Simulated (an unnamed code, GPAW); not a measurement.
# Accuracy in the optics of CaP2 (model structure)

Settings are changed, step by step, from a base run on CaP2 (model structure). The structure is a model built here, which may or may not match a known phase. It was built so: All N replaced by P and Sr replaced by Ca in the I4/mmm structure of SrN2. The cell is first relaxed with the unnamed code.

Main program and level: GPAW 26.7.0; DFT, PBE, plane-wave PAW (GPAW data sets), scalar-relativistic, RPA, optical limit.

## (1) Starting point

It takes space group I4/mmm (No. 139, tetragonal). The conventional cell has a = 4.351 Å, b = 4.351 Å, c = 7.172 Å, α = 90.00°, β = 90.00°, γ = 90.00°. Nearest to Ca lie 10 P at 2.89 to 3.16 Å. Nearest to P lie 1 P at 1.40 Å and 5 Ca at 2.89 to 3.16 Å. All N replaced by P and Sr replaced by Ca in the I4/mmm structure of SrN2. Farther neighbours are not listed.

## (2) Relaxation

The structure was built or cut out here, so it is relaxed before any spectrum is computed.

This step: DFT, PBE, plane-wave PAW, default files, scalar-relativistic, relaxation (unnamed code).

The input, input.yaml:

```yaml
crystal:
  lattice:
    - [-2.17572393, 2.17572393, 3.58592911]
    - [2.17572393, -2.17572393, 3.58592911]
    - [2.17572393, 2.17572393, -3.58592911]
  atoms:
    - { symbol: Ca, position: [0.0, 0.0, 0.0] }
    - { symbol: P, position: [0.5976, 0.5976, 0.0] }
    - { symbol: P, position: [0.4024, 0.4024, 0.0] }
kpoints:
  mp_grid: { grid: [7, 7, 7] }
scf:
  occupations: { method: fermi_dirac, width: 0.05 }
hamiltonian:
  xc: pbe
output:
  forces: true
  stress: true
relax:
  f_tol: 0.02
  max_steps: 50
  cell: {}
```

Started as:

```
> dft run input.yaml --threads 1 --pin off --max-ram 4096MiB --backend cpu --events-out ev --progress --plain --runs-dir out
```

Numbers of over 12 decimals in the logs are rounded to 6 here.

The program printed:

```text
Engine: dft, aarch64-unknown-linux-gnu
Pseudopotentials: kind: paw
Pseudopotential: Ca, paw, valence charge 10, recommended cutoff 420 eV (normal), Ca.paw
Pseudopotential: P, paw, valence charge 5, recommended cutoff 420 eV (normal), P.paw
Functional definition: PBE
  parameter kappa = 0.804
  parameter beta = 0.066725
  exchange = pbe_x(kappa = kappa, mu = beta*pi^2/3)
[...]
F+E_penalty+E_count = -3329.83271313 eV   max|allowed force component| = 5.556e-4 eV/Å   (the final SCF, on the basis selected at the relaxed cell)
  cell:  # Å, volume = 65.8636 Å³
    - [-2.034362, 2.034362, 3.978588]
    - [2.034362, -2.034362, 3.978588]
    - [2.034362, 2.034362, -3.978588]
  atoms:
    - { symbol: Ca, position: [-2.156756383023779e-18, -2.1567563830238423e-18, 0] }
    - { symbol: P, position: [0.630732, 0.630732, 0] }
    - { symbol: P, position: [0.369268, 0.369268, 0] }
[key lines of the parts left out:]
SCF converged after 5 iterations
Free energy (F): -3329.832713 eV
Fermi energy:    7.593649 eV
P = ⅓ Tr σ = 0.0043 GPa (0.043 kbar)
```

It took 22 s on 1 thread of Arm Neoverse V2, shared host; peak memory 0.35 GiB.

The steps of the relaxation:

```tsv
step	energy less that of the first step (eV)	largest force component (eV/Å)	pressure (GPa)	volume (Å³)
1	0.0000	63.5435	66.22	67.90
2	-11.8390	8.4388	13.46	65.56
3	-12.4706	4.9271	8.28	64.85
4	-12.8687	1.5211	3.55	64.14
5	-12.9187	0.1570	0.42	66.05
6	-12.9313	0.0125	0.46	65.41
7	-12.9371	0.0387	-0.18	66.23
8	-12.9381	0.0074	0.00	65.83
9	-12.9382	0.0004	0.00	65.82
10*	-12.9400	0.0018	0.04	65.82
11	-12.9401	0.0006	0.00	65.86
12*	-12.9401	0.0006	0.00	65.86
```

Relaxation steps marked * repeat the geometry before them on a plane-wave basis chosen anew for their cell, so energy and pressure can jump there.

Forces are held to the 16 operations that the run works with; a distortion that breaks them can't arise in this run.

```tsv
conventional cell, symmetrised	before	after	change
a (Å)	4.351	4.069	-6.5 %
b (Å)	4.351	4.069	-6.5 %
c (Å)	7.172	7.957	+10.9 %
volume (Å³/atom)	22.63	21.95	-3.0 %
```

The atoms that moved most (Å, as changes of fractional coordinates times the final cell):

```tsv
atom	dx	dy	dz	length
P2	0.000	0.000	0.264	0.264
P3	0.000	0.000	-0.264	0.264
```

Final coordinates:

```xyz
3
Lattice="-2.0344 2.0344 3.9786 2.0344 -2.0344 3.9786 2.0344 2.0344 -3.9786" Properties=species:S:1:pos:R:3 pbc="T T T"
Ca    0.0000    0.0000    0.0000
P     0.0000    0.0000    5.0188
P     0.0000    0.0000    2.9383
```

The relaxation ends with a largest force component of 5.6e-4 eV/Å and a pressure of 0.00 GPa.

## (3) Ground state

The self-consistent density comes first; it also tells whether there is a gap, which decides the occupations and the need for a Drude term.

This step: DFT, PBE, plane-wave PAW (GPAW data sets), scalar-relativistic, ground state (GPAW 26.7.0).

The input, gs.py:

```python
from ase import Atoms
from ase.dft.bandgap import bandgap
from gpaw import GPAW, PW, FermiDirac

atoms = Atoms(['Ca', 'P', 'P'],
              cell=[[-2.03436196, 2.03436196, 3.97858761],
                    [2.03436196, -2.03436196, 3.97858761],
                    [2.03436196, 2.03436196, -3.97858761]],
              scaled_positions=[[1.00000000, 1.00000000, 1.00000000],
                                [0.63073221, 0.63073221, 0.00000000],
                                [0.36926779, 0.36926779, 0.00000000]],
              pbc=[True, True, True])
atoms.calc = GPAW(mode=PW(400), xc='PBE', kpts={'size': (8, 8, 8), 'gamma': True},
                  occupations=FermiDirac(0.05), maxiter=150, txt='gs.txt')
print('energy (eV)', atoms.get_potential_energy())
print('Fermi level (eV)', atoms.calc.get_fermi_level())
print('valence electrons', atoms.calc.get_number_of_electrons())
print('gap (eV)', bandgap(atoms.calc, output=None)[0])
print('direct gap (eV)', bandgap(atoms.calc, direct=True, output=None)[0])
atoms.calc.write('gs.gpw')
```

Started as:

```
> OMP_NUM_THREADS=1 python gs.py
```

The program printed:

```text
__  _  _
 | _ |_)|_||  |
 |__||  | ||/\| - 26.7.0

Versions:
  Python: 3.12.14
  ASE:    3.29.0
  Numpy:  2.5.5
  Scipy:  1.18.1
  Libxc:  7.0.0

Input parameters:
  mode=PW(ecut=400.0),
  kpts=MonkhorstPack(size=(8, 8, 8), gamma=True),
  maxiter=150,
  occupations=Occupations(name='fermi-dirac', width=0.05, fixmagmom=False),
  xc=XC(name='PBE')

Diagonalizing LCAO Hamiltonian
Converting LCAO to pw mode

[...]
| band index |      eig [eV] | occ [0-2] |
|          0 |       -35.074 |     2.000 |
|        ... |               |           |
|          3 |       -16.126 |     2.000 |
|          4 |        -7.182 |     2.000 |
[...]
|         11 |         8.524 |     0.000 |
|         12 |         8.728 |     0.000 |

No gap
No difference between direct/indirect transitions

--- standard output ---
energy (eV) -14.288637
Fermi level (eV) 5.935246
valence electrons 20.0
gap (eV) 0.0
direct gap (eV) 0.0
[key lines of the parts left out:]
Converged in 11 steps
Free energy:     -14.294798
dipole moment: (-17.741739, -17.741739, 8.424969)  # |e|*Ang
```

Read-outs, printed or worked out from the files:

- energy: -14.29 eV
- Fermi energy: 5.935 eV
- electrons: 20

There are states at the Fermi level within the smearing, so the occupations stay smeared and the carriers get a Drude term.

## (4) Bands for the response

At the fixed density, many empty bands are solved on the mesh of the response, since the spectrum sums over them.

This step: DFT, PBE, plane-wave PAW (GPAW data sets), scalar-relativistic, bands at fixed density (GPAW 26.7.0).

The input, nscf.py:

```python
from ase.dft.bandgap import bandgap
from gpaw import GPAW, FermiDirac

calc = GPAW('gs.gpw').fixed_density(kpts={'size': (14, 14, 14), 'gamma': True}, nbands=49, convergence={'bands': 43},
                                    occupations=FermiDirac(0.05), txt='nscf.txt')
print('gap (eV)', bandgap(calc, output=None)[0])
print('direct gap (eV)', bandgap(calc, direct=True, output=None)[0])
print('top band over the Fermi level (eV)', min(calc.get_eigenvalues(kpt=k)[42] for k in range(len(calc.get_ibz_k_points()))) - calc.get_fermi_level())
calc.write('full.gpw', mode='all')
```

Started as:

```
> OMP_NUM_THREADS=1 python nscf.py
```

The program printed:

```text
Diagonalizing LCAO Hamiltonian
Converting LCAO to pw mode
convergence criteria:
- Maximum integral of absolute [eigenst]ate change: 4e-08 eV^2 / valence electron
maximum number of iterations: 150

SCF iterations
|iter     |      energy | eigst |  dens |
|iter:   1||             | +3.58 |       |
|iter:   2||             | +2.24 |       |
|iter:   3||             | +1.19 |       |
[...]
|iter:  10||             | -6.12 |       |
|iter:  11||             | -6.92 |       |
|iter:  12||             | -7.41c|       |
SCF steps: 12
  __  _  _
 | _ |_)|_||  |
 |__||  | ||/\| - 26.7.0

Versions:
  Python: 3.12.14
  ASE:    3.29.0
  Numpy:  2.5.5
  Scipy:  1.18.1
  Libxc:  7.0.0

Input parameters:
  mode=PW(ecut=400.0),
  convergence={'bands': 43},
  gpts=array([24, 24, 24]),
  kpts=MonkhorstPack(size=(14, 14, 14), gamma=True),
  maxiter=150,
  nbands=49,
  occupations=Occupations(name='fermi-dirac', width=0.05, fixmagmom=False),
  parallel={},
  xc=XC(name='PBE')

--- standard output ---
gap (eV) 0.0
direct gap (eV) 0.0
top band over the Fermi level (eV) 25.319751
```

## (5) Dielectric function, RPA

Local fields let the induced charge screen the field inside the cell, which as a rule lowers ε, most along directions where the density is uneven.

This step: DFT, PBE, plane-wave PAW (GPAW data sets), scalar-relativistic, RPA, optical limit (GPAW 26.7.0).

The input, df.py:

```python
from gpaw.response.df import DielectricFunction

df = DielectricFunction('full.gpw', frequencies={'type': 'nonlinear', 'domega0': 0.03, 'omega2': 8},
                        ecut=30,
                        eta=0.1,
                        nbands=43,
                        rate=0.03,
                        txt='df.txt')
for direction in ['x', 'z']:
    df.get_dielectric_function(xc='RPA', direction=direction, filename=f'df_{direction}.csv')
```

Started as:

```
> OMP_NUM_THREADS=1 python df.py
```

The program printed:

```text
Using integrator: PointIntegrator
NonLinearFrequencyDescriptor(from 0.000 to 69.002 eV, 504 points)
Nonperiodic BCs:  [False False False]
Using integrator: PointIntegrator
NonLinearFrequencyDescriptor(from 0.000 to 69.002 eV, 504 points)
Nonperiodic BCs:  [False False False]
Using integrator: PointIntegrator

Calculating chi0 body with:
    Ground state adapter containing:
    Number of spins: 1
    Number of kpoints: 2744
    Number of irreducible kpoints: 244
    Number of completely occupied states: 9
    Number of partially occupied states: 11

[...]
Integral kind: spectral function wings

Calculating drude chi0 with:
    Number of frequency points:504
    Plasma frequency decay rate: 0.03 eV

    Ground state adapter containing:
    Number of spins: 1
    Number of kpoints: 2744
    Number of irreducible kpoints: 244
    Number of completely occupied states: 9
    Number of partially occupied states: 11

Symmetries of q_c:
    Direct symmetries (Uq -> q): 16
    Indirect symmetries (TUq -> q): 0
In total 16 allowed symmetries.

244 groups of equivalent kpoints. 91.107872% reduction.

Integral kind: intraband
Plasma frequency:
[[3.9 +0.j 0.  -0.j 0.  +0.j]
 [0.  -0.j 3.9 +0.j 0.  +0.j]
 [0.  +0.j 0.  +0.j 6.93-0.j]]
```

This step gave:

```
centre of weight of the strongest loss peak in the window : 17.65 eV
```

The Im ε has structure finer than the step of the table below, so its rows give means over 1 eV, whole bins alone (the curve runs from 0.305 to 25.3 eV). Peaks (eV: height): E ∥ x 3.6: 6.89, 6.5: 5.45; E ∥ z 2.7: 8.59, 3.6: 10.1, 5.8: 7.90.

Sum at mesh points, not converged in k. The Im ε by photon energy; means over each step:

```tsv
photon energy (eV)	E ∥ x	E ∥ z
1	10.2	7.53
2	2.68	4.62
3	4.35	7.20
4	5.60	6.60
5	3.99	4.86
6	4.52	7.00
7	4.92	4.17
8	3.43	3.17
9	2.96	2.21
10	1.98	2.03
11	1.69	1.39
12	1.38	1.10
13	1.23	0.775
14	1.13	0.526
15	0.950	0.435
16	0.591	0.312
17	0.527	0.250
18	0.428	0.193
19	0.340	0.155
20	0.227	0.138
21	0.188	0.168
22	0.198	0.172
23	0.252	0.151
24	0.276	0.185
```

## (6) ALDA kernel

The adiabatic LDA kernel adds short-range exchange and correlation to the response; in crystals it binds no excitons.

This step: DFT, PBE, plane-wave PAW (GPAW data sets), scalar-relativistic, linear-response TDDFT with the ALDA kernel, optical limit (GPAW 26.7.0).

df.py, as its differences from that of step 5:

```diff
@@ -8,3 +8,3 @@
                         txt='df.txt')
-for direction in ['x', 'z']:
-    df.get_dielectric_function(xc='RPA', direction=direction, filename=f'df_{direction}.csv')
+for direction in ['x']:
+    df.get_dielectric_function(xc='ALDA', direction=direction, filename=f'df_{direction}.csv')
```

Started as:

```
> OMP_NUM_THREADS=1 python df.py
```

The program printed:

```text
Using integrator: PointIntegrator
NonLinearFrequencyDescriptor(from 0.000 to 69.002 eV, 504 points)
Nonperiodic BCs:  [False False False]
Using integrator: PointIntegrator
NonLinearFrequencyDescriptor(from 0.000 to 69.002 eV, 504 points)
Nonperiodic BCs:  [False False False]
Using integrator: PointIntegrator

Calculating chi0 body with:
    Ground state adapter containing:
    Number of spins: 1
    Number of kpoints: 2744
    Number of irreducible kpoints: 244
    Number of completely occupied states: 9
    Number of partially occupied states: 11

[...]
Integral kind: spectral function wings

Calculating drude chi0 with:
    Number of frequency points:504
    Plasma frequency decay rate: 0.03 eV

    Ground state adapter containing:
    Number of spins: 1
    Number of kpoints: 2744
    Number of irreducible kpoints: 244
    Number of completely occupied states: 9
    Number of partially occupied states: 11

Symmetries of q_c:
    Direct symmetries (Uq -> q): 16
    Indirect symmetries (TUq -> q): 0
In total 16 allowed symmetries.

244 groups of equivalent kpoints. 91.107872% reduction.

Integral kind: intraband
Plasma frequency:
[[3.9 +0.j 0.  -0.j 0.  +0.j]
 [0.  -0.j 3.9 +0.j 0.  +0.j]
 [0.  +0.j 0.  +0.j 6.93-0.j]]
```

Numbers from this step:

| Item | Value |
| --- | --- |
| centre of weight of the strongest loss peak in the window | 17.35 eV |

The runs together. Im ε against photon energy; read off at these points:

```tsv
photon energy (eV)	base run	ALDA kernel
1.0	10.2	10.3
2.0	2.04	2.07
3.0	3.76	3.86
3.6	6.89	7.19
4.0	5.50	5.70
5.0	4.10	4.23
6.0	4.18	4.36
6.5	5.44	5.67
7.0	4.81	5.01
8.0	3.21	3.34
9.0	3.06	3.17
10.0	1.98	2.14
11.0	1.74	1.96
12.0	1.34	1.46
13.0	1.29	1.39
14.0	1.10	1.13
15.0	0.991	0.804
16.0	0.598	0.531
17.0	0.553	0.486
18.0	0.431	0.364
19.0	0.355	0.292
20.0	0.224	0.188
21.0	0.180	0.167
22.0	0.192	0.191
23.0	0.249	0.263
24.0	0.277	0.279
25.0	0.281	0.285
```

The centre of weight of the strongest loss peak goes from 17.6 to 17.4 eV.

## (7) Fewer bands

The geometry of step 5 again, with the band count changed.

How many empty bands does the window need?

This step: DFT, PBE, plane-wave PAW (GPAW data sets), scalar-relativistic, RPA, optical limit (GPAW 26.7.0).

The input, df.py:

```python
from gpaw.response.df import DielectricFunction

df = DielectricFunction('full.gpw', frequencies={'type': 'nonlinear', 'domega0': 0.03, 'omega2': 8},
                        ecut=30,
                        eta=0.1,
                        nbands=21,
                        rate=0.03,
                        txt='df.txt')
for direction in ['x']:
    df.get_dielectric_function(xc='RPA', direction=direction, filename=f'df_{direction}.csv')
```

Started as:

```
> OMP_NUM_THREADS=1 python df.py
```

The program printed:

```text
Using integrator: PointIntegrator
NonLinearFrequencyDescriptor(from 0.000 to 51.418 eV, 469 points)
Nonperiodic BCs:  [False False False]
Using integrator: PointIntegrator
NonLinearFrequencyDescriptor(from 0.000 to 51.418 eV, 469 points)
Nonperiodic BCs:  [False False False]
Using integrator: PointIntegrator

Calculating chi0 body with:
    Ground state adapter containing:
    Number of spins: 1
    Number of kpoints: 2744
    Number of irreducible kpoints: 244
    Number of completely occupied states: 9
    Number of partially occupied states: 11

[...]
Integral kind: spectral function wings

Calculating drude chi0 with:
    Number of frequency points:469
    Plasma frequency decay rate: 0.03 eV

    Ground state adapter containing:
    Number of spins: 1
    Number of kpoints: 2744
    Number of irreducible kpoints: 244
    Number of completely occupied states: 9
    Number of partially occupied states: 11

Symmetries of q_c:
    Direct symmetries (Uq -> q): 16
    Indirect symmetries (TUq -> q): 0
In total 16 allowed symmetries.

244 groups of equivalent kpoints. 91.107872% reduction.

Integral kind: intraband
Plasma frequency:
[[3.9 +0.j 0.  -0.j 0.  +0.j]
 [0.  -0.j 3.9 +0.j 0.  +0.j]
 [0.  +0.j 0.  +0.j 6.93-0.j]]
```

The runs together. The Im ε by photon energy; read off at these points:

```tsv
photon energy (eV)	base run	fewer bands
0.50	17.1	17.1
1.00	10.2	10.1
1.50	4.87	4.82
2.00	2.04	2.02
2.50	3.48	3.46
3.00	3.76	3.65
3.50	6.53	6.27
3.59	6.88	6.62
3.64	6.87	6.62
4.00	5.50	5.35
4.50	4.74	4.62
5.00	4.10	3.98
5.50	3.91	3.77
6.00	4.18	4.01
6.50	5.44	5.26
7.00	4.81	4.70
7.50	4.45	4.41
8.00	3.21	3.15
8.50	3.38	3.26
9.00	3.06	3.22
9.50	2.32	2.53
10.00	1.98	2.10
10.50	1.64	1.78
11.00	1.74	1.83
11.50	1.60	1.92
12.00	1.34	-
12.50	1.30	-
13.00	1.29	-
13.50	1.07	-
14.00	1.10	-
14.50	1.12	-
15.00	0.991	-
15.50	0.685	-
16.00	0.598	-
16.50	0.530	-
17.00	0.553	-
17.50	0.464	-
18.00	0.431	-
18.50	0.379	-
19.00	0.355	-
19.50	0.271	-
20.00	0.224	-
20.50	0.202	-
21.00	0.180	-
21.50	0.184	-
22.00	0.192	-
22.50	0.224	-
23.00	0.249	-
23.50	0.280	-
24.00	0.277	-
24.50	0.267	-
25.00	0.281	-
```

[end of part 1 of 2]

[Machine, clock and banner lines and Python warnings are left out of the logs.]

[Logs are printed without paths, hosts, clocks, repeated set-up lines and the standing remarks that a program may print on its own settings, such as how far it seeks lower states.]

[Hosts, paths, dates, database ids (printed as entryN), source tags and the programs' standing remarks are cut or masked in the printed files.]
